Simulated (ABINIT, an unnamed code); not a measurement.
# Cs2LiGaF6 (P-3m1): one GW calculation in two programs, part 2 of 3

At matched settings, how closely do two programs agree for Cs2LiGaF6 (P-3m1)?

ABINIT 10.8.3 and the unnamed code; LDA and many-body steps on it, plane waves. Known limits of the many-body steps: not at the basis limit; no spin-orbit coupling; coarse k mesh.

So far. Step 3 (Screening, 3×3×2 mesh, 151 bands, screening to 141.5 eV): Local fields lower ε∞ by 11 %. On a Γ-centred mesh this coarse the value itself is usually too large, while a short band sum pulls it down. Step 4 (ABINIT, norm-conserving, Godby-Needs plasmon pole): The gap on the mesh goes from 5.99 eV to 10.08 eV, a correction of +4.08 eV.

### 6. ABINIT, norm-conserving, contour deformation

This step: G0W0 on LDA, plane waves, norm-conserving pseudopotentials.

Input file run.abi:

```
acell 3*1.0 Angstrom
rprim 
  6.248999999972 0.000000000007 0.000000000000
  -3.124499999992 5.411792748221 0.000000000000
  0.000000000000 0.000000000000 5.086000000000
ntypat 4
znucl 55 3 31 9
natom 10
typat 1 1 2 3 4 4 4 4 4 4
xred 
  0.333333333333 0.666666666667 0.269900000000
  0.666666666667 0.333333333333 0.730100000000
  0.000000000000 0.000000000000 0.500000000000
  0.000000000000 0.000000000000 0.000000000000
  0.139000000000 0.278000000000 0.761800000000
  0.722000000000 0.861000000000 0.761800000000
  0.139000000000 0.861000000000 0.761800000000
  0.278000000000 0.139000000000 0.238200000000
  0.861000000000 0.722000000000 0.238200000000
  0.861000000000 0.139000000000 0.238200000000
pp_dirpath "pseudos"
pseudos "Cs.upf, Li.upf, Ga.upf, F.upf"
ecut 45
ngkpt 3 3 2
nshiftk 1
shiftk 0 0 0
kptopt 1
chksymbreak 0
istwfk *1
occopt 1
irdwfk 1
optdriver 4
nband 151
gwcalctyp 2
ecutsigx 45
symsigma 1
nkptgw 1
kptgw 
  0.0000000000 0.0000000000 0.0000000000
bdgw 
  40 44
ecuteps 5.2
irdscr 1
gwmem 01
indata_prefix "in"
outdata_prefix "out"
tmpdata_prefix "tmp"
```

Launch:

```bash
> OMP_NUM_THREADS=1 mpirun -n 4 abinit run.abi > log
```

Output:

```text
.Version 10.8.3 of ABINIT. v10.8.2 released Aug 2026.

 Symmetries : space group P-3 m 1 (#164); Bravais hP (primitive hexag.)
[... echo of the input left out ...]
== DATASET  1 ==================================================================
-   mpi_nproc: 4, omp_nthreads: 1 (-1 if OMP is not activated)

--- !DatasetInfo
iteration_state: {dtset: 1, }
dimensions: {natom: 10, nkpt: 6, mband: 151, nsppol: 1, nspinor: 1, nspden: 1, mpw: 16782, }
cutoff_energies: {ecut:  45.0, pawecutdg:  -1.0, }
electrons: {nelect:   8.40000000E+01, charge:   0.00000000E+00, occopt:   1.00000000E+00, tsmear:   1.00000000E-02, }

 SIGMA: Calculation of the GW corrections

 Based on a program developped by R.W. Godby, V. Olevano, G. Onida, and L. Reining.
 Incorporated in ABINIT by V. Olevano, G.-M. Rignanese, and M. Torrent.
.Using double precision arithmetic ; gwpc =  8

[... cell and pseudopotentials left out ...]
--------------------------------------------------------------------------------

 ==== K-mesh for the wavefunctions ====
 Number of points in the irreducible wedge :     6
[... list of points left out ...]
 Together with 12 symmetry operations and time-reversal symmetry
 yields    18 points in the full Brillouin Zone.

 ==== Q-mesh for screening function ====
 Number of points in the irreducible wedge :     6
[... list of points left out ...]
 Together with 12 symmetry operations and time-reversal symmetry
 yields    18 points in the full Brillouin Zone.

 vcoul_init : cutoff-mode = AUXILIARY_FUNCTION
 q-points for optical limit:   1
     1)      0.000010    0.000020    0.000030
 setmesh: FFT mesh size selected  =    64x   64x   60
          total number of points  =       245760

 Number of electrons calculated from density =   84.0000; Expected =   84.0000
[...]
number of symmetry operations                      12
 number of k-points in BZ                           18
 number of q-points in BZ                           18
 number of frequencies for dSigma/dE                 9
 frequency step for dSigma/dE [eV]                0.25
 number of omega for Sigma on real axis              0
 max omega for Sigma on real axis  [eV]           0.00
 zcut for avoiding poles [eV]                     0.10

 EPSILON^-1 parameters (SCR file):
 dimension of the eps^-1 matrix on file            645
 dimension of the eps^-1 matrix used               645
 number of plane-waves for wavefunctions         16679
 number of bands                                   151
 number of q-points in IBZ                           6
 number of frequencies                              24
 number of real frequencies                         16
 number of imag frequencies                          8

 matrix elements of self-energy operator (all in [eV])

 Perturbative Calculation

--- !SelfEnergy_ee
iteration_state: {dtset: 1, }
kpoint     : [   0.000,    0.000,    0.000, ]
spin       : 1
KS_gap     :    5.993
QP_gap     :   10.031
Delta_QP_KS:    4.037
data: !SigmaeeData |
     Band     E0 <VxcDFT>   SigX SigC(E0)      Z dSigC/dE  Sig(E)    E-E0       E
       40  -0.751 -22.267 -30.024   5.459   0.782  -0.279 -24.064  -1.797  -2.548
       40   0.000   0.000   0.000   0.000   0.000   0.000   0.000   0.000   0.000
       41  -0.751 -22.267 -30.024   5.459   0.782  -0.279 -24.064  -1.797  -2.548
[...]
44   7.752  -8.880  -4.161  -2.571   0.880  -0.136  -6.990   1.889   9.641
       44   0.000   0.000   0.000  -0.000   0.000   0.000  -0.000  -0.000  -0.000

== END DATASET(S) ==============================================================
================================================================================

 -outvars: echo values of variables after computation  --------
           etotal      0.0000000000E+00
            nband         151
             nkpt           6
          spgroup         164
 [... the other variables as echoed above ...]

 Calculation completed.
```

Numbers from this step:

| Item | Value |
| --- | --- |
| G0W0 gap on the points computed | 10.03 eV |
| starting gap on the mesh | 5.993 eV |
| k of the valence top | 0, 0, 0 |
| k of the conduction bottom | 0, 0, 0 |
| Z at the valence top | 0.779 |
| Z at the conduction bottom | 0.87 |
| least direct G0W0 gap on the computed points | 10.03 eV |

Against G0W0 in ABINIT (3×3×2 mesh, 151 bands, screening to 141.5 eV, Godby-Needs plasmon pole), the gap moves by −0.045 eV.

### 7. The unnamed code, norm-conserving, Godby-Needs plasmon pole

This step: unnamed code; G0W0 on LDA, plane waves, norm-conserving pseudopotentials.

G0W0 replaces the xc potential by the self-energy, built once from these orbitals. Only a window of levels is corrected, while the sums run over the empty bands that the input names.

Input file input.yaml:

```yaml
crystal:
  lattice:
    - [6.249, 0.0, 0.0]
    - [-3.1245, 5.4117927482, 0.0]
    - [0.0, 0.0, 5.086]
  atoms:
    - { symbol: Cs, position: [0.3333333333, 0.6666666667, 0.2699] }
    - { symbol: Cs, position: [0.6666666667, 0.3333333333, 0.7301] }
    - { symbol: Li, position: [0.0, 0.0, 0.5] }
    - { symbol: Ga, position: [0.0, 0.0, 0.0] }
    - { symbol: F, position: [0.139, 0.278, 0.7618] }
    - { symbol: F, position: [0.722, 0.861, 0.7618] }
    - { symbol: F, position: [0.139, 0.861, 0.7618] }
    - { symbol: F, position: [0.278, 0.139, 0.2382] }
    - { symbol: F, position: [0.861, 0.722, 0.2382] }
    - { symbol: F, position: [0.861, 0.139, 0.2382] }
kpoints:
  mp_grid: { grid: [3, 3, 2] }
hamiltonian:
  xc: lda
  pseudopotentials: { kind: nc, accuracy: stringent }
scf:
  occupations: { method: fixed }
gw:
  n_empty_bands: 109
  ecut_chi: 141.5
  qp_bands: [v2, c2]
  qp_kpoints: [[0.0, 0.0, 0.0]]
  screening: { model: godby_needs }
  pair_densities: pseudo
  plasmon_pole_fit_frequency: 25.9497
basis:
  ecutwfc: 1224.51
```

Launch:

```bash
> dft run input.yaml --threads 4 --pin off --max-ram 14745MiB --backend cpu --events-out ev --progress --plain --runs-dir out
```

Output:

```text
Warning: basis.ecutwfc = 1224.51 eV is below the records' recommended 1551.049016 eV, and the density's cutoff is lower with it unless basis.ecutrho_ratio is high enough to keep the records' density cutoff: compare with a run at a higher cutoff
Engine: dft, x86_64-unknown-linux-gnu
Pseudopotentials: kind: nc
Pseudopotential: Cs, nc, valence charge 9, recommended cutoff 653.07327 eV (normal), Cs.nc.paw (PseudoDojo's, or run here from an input of PseudoDojo's; its table is named by hamiltonian.pseudopotentials.accuracy)
Pseudopotential: Li, nc, valence charge 3, recommended cutoff 1306.14654 eV (normal), Li.nc.paw (PseudoDojo's, or run here from an input of PseudoDojo's; its table is named by hamiltonian.pseudopotentials.accuracy)
Pseudopotential: Ga, nc, valence charge 21, recommended cutoff 1551.049016 eV (normal), Ga.nc.paw (PseudoDojo's, or run here from an input of PseudoDojo's; its table is named by hamiltonian.pseudopotentials.accuracy)
Pseudopotential: F, nc, valence charge 7, recommended cutoff 1142.878222 eV (normal), F.nc.paw (PseudoDojo's, or run here from an input of PseudoDojo's; its table is named by hamiltonian.pseudopotentials.accuracy)
Functional definition: SPW92
  exchange = slater_x
  correlation = pw_c
Crystal: 10 atoms, lattice volume = 172.000 Å³
Basis set: ecut = 1224.51 eV, 16679 PW (Γ)
Bands: 52, of which v1, the nominal top of the filled ones, is band 42 counted from 1 (41 counted from 0)
Symmetry: 12 space group operations
Space group: P-3m1 (ITA 164), of the structure as read, at distance tolerance 5.6e-5 Å
k-points: 6 of 18
Non-local potential: Cs, projectors of the file, l = 0: 2, l = 1: 2, l = 2: 2, l = 3: 2
Non-local potential: Li, projectors of the file, l = 0: 2, l = 1: 2
Non-local potential: Ga, projectors of the file, l = 0: 2, l = 1: 2, l = 2: 2
Non-local potential: F, projectors of the file, l = 0: 2, l = 1: 2, l = 2: 1
Initial density: superposition of atomic densities (chi_scale 0.1, normalization cell, long waves kept (reshape's long-wave potential 0.02 eV rms))
Initial wavefunctions: pseudopotential atomic-orbital guess
Functional: x = slater, c = lda
SCF iter   1: F=—  HF=-12259.910574 eV  |F-HF|=—  |Δ(HF+E_count)|=         —  Δρ=1.85e-1  dr2=3.98e1  ethr=3.10e-3  ⟨swp⟩=5.7  Hψ=1199  notcnv=0  defer=37
preconditioner: auto → Resta (q_TF=auto, 2.421 Å⁻¹)  ε∞=3.2  [insulator: Δε(μ)=3.388 eV  Ē_g=16.497 eV  n_scr=44 (ndim 8)  ℏωp=24.4 eV  f_vac=0.021  ε∞_Penn≈3.2]
SCF iter   2: F=—  HF=-12247.129540 eV  |F-HF|=—  |Δ(HF+E_count)|=    1.28e1  Δρ=4.84e-2  dr2=2.44e0  ethr=3.10e-3  ⟨swp⟩=4.5  Hψ=802  notcnv=0  defer=40
SCF iter   3: F=—  HF=-12246.263240 eV  |F-HF|=—  |Δ(HF+E_count)|=   8.66e-1  Δρ=1.91e-2  dr2=5.57e-1  ethr=2.90e-3  ⟨swp⟩=2.7  Hψ=564  notcnv=0  defer=43
SCF iter   4: F=—  HF=-12246.062474 eV  |F-HF|=—  |Δ(HF+E_count)|=   2.01e-1  Δρ=1.06e-2  dr2=1.72e-1  ethr=6.63e-4  ⟨swp⟩=2.8  Hψ=452  notcnv=0  defer=45
SCF iter   5: F=—  HF=-12245.988224 eV  |F-HF|=—  |Δ(HF+E_count)|=   7.43e-2  Δρ=2.22e-3  dr2=1.14e-2  ethr=2.05e-4  ⟨swp⟩=3.0  Hψ=561  notcnv=0  defer=45
SCF iter   6: F=—  HF=-12245.984279 eV  |F-HF|=—  |Δ(HF+E_count)|=   3.94e-3  Δρ=4.57e-4  dr2=2.44e-4  ethr=1.35e-5  ⟨swp⟩=3.0  Hψ=504  notcnv=0  defer=45
SCF iter   7: F=—  HF=-12245.984252 eV  |F-HF|=—  |Δ(HF+E_count)|=   2.71e-5  Δρ=6.42e-5  dr2=3.38e-6  ethr=2.91e-7  ⟨swp⟩=2.0  Hψ=517  notcnv=0  defer=45
SCF iter   8: F=—  HF=-12245.984253 eV  |F-HF|=—  |Δ(HF+E_count)|=   6.74e-7  Δρ=1.06e-5  dr2=2.26e-7  ethr=4.02e-9  ⟨swp⟩=2.0  Hψ=547  notcnv=0  defer=45
SCF iter   9: F=-12245.984253 eV  HF=-12245.984253 eV  |F-HF|=9.06e-10  |Δ(HF+E_count)|=   1.37e-7  Δρ=3.44e-6  dr2=1.13e-8  ethr=1.19e-10  ⟨swp⟩=15.8  Hψ=1432  notcnv=0
SCF 1 converged in 9 iterations: F = -12245.984253 eV  dr2 = 1.13e-8
NSCF: frozen V_eff on 6 k-points
G₀W₀ screening: q 1/6
[... further progress lines ...]
NSCF: frozen V_eff on 1 k-points
NSCF: frozen V_eff on 1 k-points
SCF converged after 9 iterations
Free energy (F): -12245.984253 eV
Harris-Foulkes:  -12245.984253 eV  (|F-HF|=9.06e-10)
Internal energy: -12245.984253 eV  (E = F + TS)
E sigma→0 (E₀):  -12245.984253 eV
Fermi energy:    1.655078 eV
--- Per-component energies (eV) ---
  E_band       = -1263.356587
  E_kinetic    = 6347.648251
  E_local      = -15836.863639  (includes V_loc(G=0)·N_el)
  E_nonlocal   = -1989.756558
  E_hartree    = 6157.293424
  E_xc         = -1991.577087
  E_vxc        = -2098.966731  (∫ρ·V_xc dr)
  E_ewald      = -4932.728644
  E_smearing   = -0.000000  (= −TS)
  E_closure    = -0.000000  (closes the sum)
  Σ components = -12245.984253   (vs F -12245.984253, Δ=0.00e0)
--- Band table (eV; the first three rows and the last of 6) ---
  k-point 0: bands = [... 38 lower, 1.4571, 1.5165, 1.5165, 1.6551, 7.6486, 10.0193, 11.1047, 11.1047, ... 6 higher]
  k-point 1: bands = [... 38 lower, 1.3652, 1.4996, 1.5679, 1.5679, 8.9298, 10.2351, 10.2351, 10.4278, ... 6 higher]
  k-point 2: bands = [... 38 lower, 1.3831, 1.4537, 1.4960, 1.6428, 8.4688, 10.1357, 10.3761, 11.1317, ... 6 higher]
  k-point 5: bands = [... 38 lower, 1.3011, 1.4422, 1.4422, 1.4742, 9.1398, 10.8085, 10.8085, 11.2478, ... 6 higher]
--- G₀W₀: ω_p = 25.9497 eV, 18 q-points, 109 empty bands' worth ---
  eigenvalues of the whole cell's RPA ε∞ on this k-mesh (on a slab, of 1 + 4πα/V) = 2.1863, 2.1934, 2.1934; static W/v taken at q = 0 is 0.456735
  GN-PPA: 1674786/7789429 pairs with Re ω̃² < 0 across q-mesh
  bands read: the sum over 151 bands ends inside a degenerate multiplet in 1 slot, whose members it reads at an even weight; the widest, k=1: bands 151 to 152 (counted from 1) at 1/2 each
    ik  band        ε_KS         Σx   Σc(E_QP)       V_xc       Z   E_QP_lin       E_QP  E_QP is
     0    41      1.5165   -30.2672     6.0643   -22.2667  0.7964    -0.4482    -0.4198  root
     0    42      1.6551   -30.4925     6.2061   -22.3655  0.7940    -0.2951    -0.2658  root
     0    43      7.6486    -7.8531    -2.7525   -12.7948  0.8734     9.8554     9.8378  root
     0    44     10.0193    -4.1622    -2.8946    -8.8795  0.8846    11.8554    11.8420  root
```

It took 22 s on 4 threads; peak memory 1.8 GiB.

In the SCF lines HF is the Harris–Foulkes energy and dr2 the Hartree energy of the density residual, in eV; the loop may stop once dr2 is under the threshold and the program's other checks hold. Hψ counts applications of the Hamiltonian.

This step gave:

| Item | Value |
| --- | --- |
| G0W0 gap on the points computed | 10.10 eV |
| starting gap on the mesh | 5.993 eV |
| Z at the valence top | 0.7940 |
| Z at the conduction bottom | 0.8734 |
| k of the valence top | 0, 0, 0 |
| k of the conduction bottom | 0, 0, 0 |
| gap by the linearised equation | 10.15 eV |

Against G0W0 in ABINIT (3×3×2 mesh, 151 bands, screening to 141.5 eV, Godby-Needs plasmon pole), the gap moves by +0.028 eV.

[end of part 2 of 3]

[Paths, hosts, dates, memory and timing lines, banners, echoed tables and standing remarks are left out of the program output.]

[Logs are printed without paths, hosts, clocks, repeated set-up lines and the standing remarks that a program may print on its own settings, such as how far it seeks lower states.]

[Runs of the session that timed out or met a known fault of the program may be left out.]

[Hosts, paths, dates, database ids (printed as entryN), source tags and the programs' standing remarks are cut or masked in the printed files.]

[G0W0 gaps are taken among the corrected bands and points alone; a level outside them can change the order at an edge.]

[Where the unnamed code stands beside ABINIT at settings called matched, ABINIT's density can come from a denser mesh and the files from another edition; pairs whose starting gaps differed by over 0.03 eV were left out, so agreement reads better than it is.]
